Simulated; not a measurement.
# The antisite Cs_Ca in CsCaF3 (Pm-3m) at charge 0, part 3 of 3

One charge state (0) of a antisite in CsCaF3 (Pm-3m), run in a cell of 60 host atoms with 1 Ca taken out and 1 Cs put in.

Plane-wave PAW DFT, PBEsol; relaxation and single points of a defect supercell.

So far. Step 3 (Single point on the relaxed structure): Under PBEsol at the first k-point of a 2×2×2 shifted mesh, the highest filled state is spin down, spread over 6 of 60 atoms, and the lowest empty one, 0.41 eV above it, is spin down, spread over 7 of 60 atoms.

## 4. A variation

Level of this step: plane-wave DFT, PBEsol; single point of a neutral defect supercell on the structure relaxed with PBEsol, settings changed.

A result that moves with a numerical setting isn't converged in it, so settings are changed against the first run's last step.

q0_M1.try0/input.yaml reads:

```yaml
crystal:
  lattice:
    - [8.98746522, 4.49373261, 0.0]
    - [-8.98746522, 8.98746522, 0.0]
    - [0.0, 0.0, 8.98746522]
  atoms:
    - { symbol: Cs, position: [0.00185716, -6.149e-05, -0.00183799] }
    - { symbol: Cs, position: [0.32309378, 0.33562586, -0.0051724] }
[... 3 atom lines left out ...]
    - { symbol: Cs, position: [0.66767363, 0.40252343, 0.21404682] }
[... 2 atom lines left out ...]
    - { symbol: F, position: [0.83911306, 0.31040832, 0.28772802] }
[... 1 atom line left out ...]
    - { symbol: F, position: [0.49617822, 0.22619897, 0.30510455] }
[... 3 atom lines left out ...]
    - { symbol: F, position: [0.62625355, 0.45521271, -0.03484585] }
[... 1 atom line left out ...]
    - { symbol: Cs, position: [0.33577862, 0.33458445, 0.49664172] }
[... 12 atom lines left out ...]
    - { symbol: F, position: [0.67992698, 0.41815387, 0.49994021] }
    - { symbol: Cs, position: [0.00762206, 0.50825302, -0.00683521] }
[... 6 atom lines left out ...]
    - { symbol: F, position: [0.48435869, 0.50541822, 0.25299228] }
[... 3 atom lines left out ...]
    - { symbol: F, position: [0.8381414, 0.60108575, 0.23853697] }
[... 3 atom lines left out ...]
    - { symbol: Cs, position: [-0.00102264, 0.50185513, 0.49506469] }
[... 1 atom line left out ...]
    - { symbol: Cs, position: [0.66637982, 0.6630026, 0.48800621] }
[... 11 atom lines left out ...]
    - { symbol: F, position: [0.66648603, 0.91658952, 0.50027473] }
  host:
    repeats: [1, 2, 2]
    atoms:
      - { symbol: Cs, position: [0.0, 0.0, 0.0] }
      - { symbol: Cs, position: [0.33333333, 0.66666667, 0.0] }
      # ... 13 more atoms of the perfect host
basis:
  ecutwfc: 420
  xc_grid: 2
  ecutrho_ratio: 12
hamiltonian:
  xc: pbesol
kpoints:
  mp_grid: { grid: [1, 1, 1], shift: [0.25, 0.25, 0.25] }
magnetization:
  spin_polarized: true
  initial_magnetization: 1
  spin_locking: { lock_magnetization: hard }
scf:
  occupations: { method: fermi_dirac, width: 0.2 }
  eigensolver: { kind: davidson }
  max_iter: 60
output:
  forces: true
  eigenvalues: true
  charged_corrections:
    epsilon: 2.41
    static_epsilon: 9.75
    defect_position: [0.666667, 0.416667, 0.25]
```

Started as:

```bash
$ dft run input.yaml --threads 4 --pin off --max-ram 7536MiB --backend cpu --events-out ev --progress --plain --runs-dir out
```

Numbers of over 12 decimals in the logs are rounded to 6 here.

Output:

```text
[...]
band count auto-derived: 313 (N_el = 479.0; filled up to band 240; 300 by the electrons, moments and atoms)
[...]
Crystal: 60 atoms, lattice volume = 1088.937 Å³
Basis set: ecut = 420 eV, 21293 PW (Γ), exchange–correlation on 240×300×216 points (8 copies of the dense FFT grid, shifted against one another)
Bands: 313, of which v1, the nominal top of the filled ones, is band 240 counted from 1 (239 counted from 0)
Symmetry: 1 space group operations
[...]
k-points: 1
[...]
Starting moments: Σ|m| = 1 μB on 60 of 60 sites
[...]
SCF iter  17: F=-121262.619650 eV  HF=-121262.619650 eV  |F-HF|=4.54e-9  |Δ(HF+E_count)|=   6.43e-9  Δρ=7.01e-7 (↑3.96e-7 ↓7.01e-7)  dr2=1.15e-8  dr2_m=4.99e-10  M=1.000 μB ∫|m|=1.047 μB  ethr=7.00e-12  ⟨swp⟩=3.5  Hψ=1189  notcnv=0
SCF 1 converged in 17 iterations: F = -121262.619650 eV  dr2 = 1.15e-8
  Residual-converged pass: ⟨swp⟩=2.0  Hψ=1046  notcnv=0  max |occ|·‖R‖ = 4.6e-6 eV (tolerance 6.7e-6 eV)  dr2=1.16e-8  dr2_m=4.97e-10  dr2_onsite=8.14e-10  max |Δocc| = 4.5e-13
[...]
SCF converged after 17 iterations
[...]
Magnetization: 1.0000 μB (240.0000 up, 239.0000 down)
Absolute magnetization: 1.0451 μB (∫|ρ↑−ρ↓|, with the PAW one-centre terms)
[...]
Per-site moments (μB) at R_I (Å): [(0.000296266, 1.282241), (0.000154983, 1.218978), (0.000145097, 1.225041), [... 57 left out ...]
Free energy (F): -121262.619650 eV
[...]
Internal energy: -121262.155620 eV  (E = F + TS)
E sigma→0 (E₀):  -121262.387635 eV
Entropy (-TS):   -0.464030 eV (-7.734 meV/atom)
Fermi energy:    3.904893 (↑ 7.090412, ↓ 3.794612) eV
[...]
--- Forces (eV/Å), atoms counted from 1 ---
  atom   1  Cs    -0.00774301     0.00950333     0.00292896
  atom   2  Cs     0.03118765     0.04387667     0.00860728
  [... 3 atoms left out ...]
  atom   6  Cs    -0.00976096     0.05681079     0.08599372
  [... 2 atoms left out ...]
  atom   9  F      0.32857938     0.05307735     0.02078490
  [... 1 atom left out ...]
  atom  11  F     -0.05564509    -0.22854812     0.01409487
  [... 3 atoms left out ...]
  atom  15  F     -0.05362663    -0.01491005    -0.38290868
  [... 1 atom left out ...]
  atom  17  Cs     0.02023131     0.01859134    -0.01348598
  [... 12 atoms left out ...]
  atom  30  F     -0.02981700     0.03987018     0.14050079
  [... 7 atoms left out ...]
  atom  38  F     -0.15839461    -0.01386433     0.05482214
  [... 3 atoms left out ...]
  atom  42  F      0.02048162     0.11832438     0.04523750
  [... 3 atoms left out ...]
  atom  46  Cs    -0.00945570    -0.04704248    -0.01772362
  [... 1 atom left out ...]
  atom  48  Cs     0.02032542    -0.03395649    -0.00103203
  [... 12 atoms left out ...]
  max |Σ_I F_I| component: 1.14e-5 eV/Å
--- Band table (eV) ---
[...]
```

Run time: 3.5 min. Hardware: 4 threads of Arm Neoverse V1, shared host; peak memory 5.5 GiB; 14 min of CPU time.

The run converged with other settings, drawn as a test and not checked for convergence; the results below rest on the first set.

What was changed: scf.occupations.method = "fermi_dirac" (was "fixed"), scf.occupations.width = 0.2, basis.ecutrho_ratio = 12 and scf.eigensolver.kind = "davidson".

Its energy stands 0.188 eV below that of the sound run, in free energy, which holds the smearing's entropy term.

From the caveats of place-levels on the PBEsol run of this state at a 2×2×2 shifted mesh, each cut to its opening words:

- charge 0 (1 μB): its alignment with the host at atomic sites is doubtful: the mean over the far sites moves by +0.1042 eV from their farther parts to their nearer, more than [...]

## 5. Summary of results

| Item | Value |
| --- | --- |
| charge | 0 |
| total moment | 1.00 μB, locked in the input |
| energy gained in the first finished relaxation of this state as set up | 2.56 eV, from the randomly displaced start |
| largest displacement from the ideal sites | 0.78 Å |
| neighbours of Cs6 | F 2.41, F 2.46, F 2.49, F 2.57, F 2.58, F 2.60 Å |
| move of Cs6 off its site | 0.37 Å |
| highest filled state at the first k-point | spin down, spread over 6 of 60 atoms |
| lowest empty state at the first k-point | 0.41 eV above it, spin down, spread over 7 of 60 atoms |
| largest moment in an atom's sphere | 0.19 μB on Cs6; 1 other comes within a tenth of that |
| largest contact hyperfine coupling | 152 MHz (19F, F15) |

At charge 0 the cell relaxes by 2.56 eV from its start (a figure that depends in part on that start) in its first finished relaxation; after the last one (PBEsol) atoms stand up to 0.78 Å from the ideal sites; at the first k-point the highest filled state is spread over 6 of 60 atoms and the lowest empty one lies 0.41 eV above it. place-levels (PBEsol) holds charge 0 at 1 μB, and puts (0/−1) at 1.08 eV above the valence top, with a gap of 7.10 eV. The energy fell by 2.558 eV from the randomly displaced start; against the sites as typed, F15 ends farthest off, by 0.78 Å, once the mean shift is taken out. What this leaves open: the images are only 9.0 Å apart; PBEsol makes the gap too small and tends to spread out bound carriers; spin–orbit coupling, which can matter with heavy atoms, is left out.

[Logs are printed without paths, hosts, clocks, repeated set-up lines and the standing remarks that a program may print on its own settings, such as how far it seeks lower states.]

[Hosts, paths, dates, database ids (printed as entryN), source tags and the programs' standing remarks are cut or masked in the printed files.]

[A defect's name tells the site on which it was built; relaxed atoms can leave that site.]

[For some hosts the program warned that the k-mesh of the response run may be too coarse for force constants and the static dielectric constant; such warnings are not shown here.]
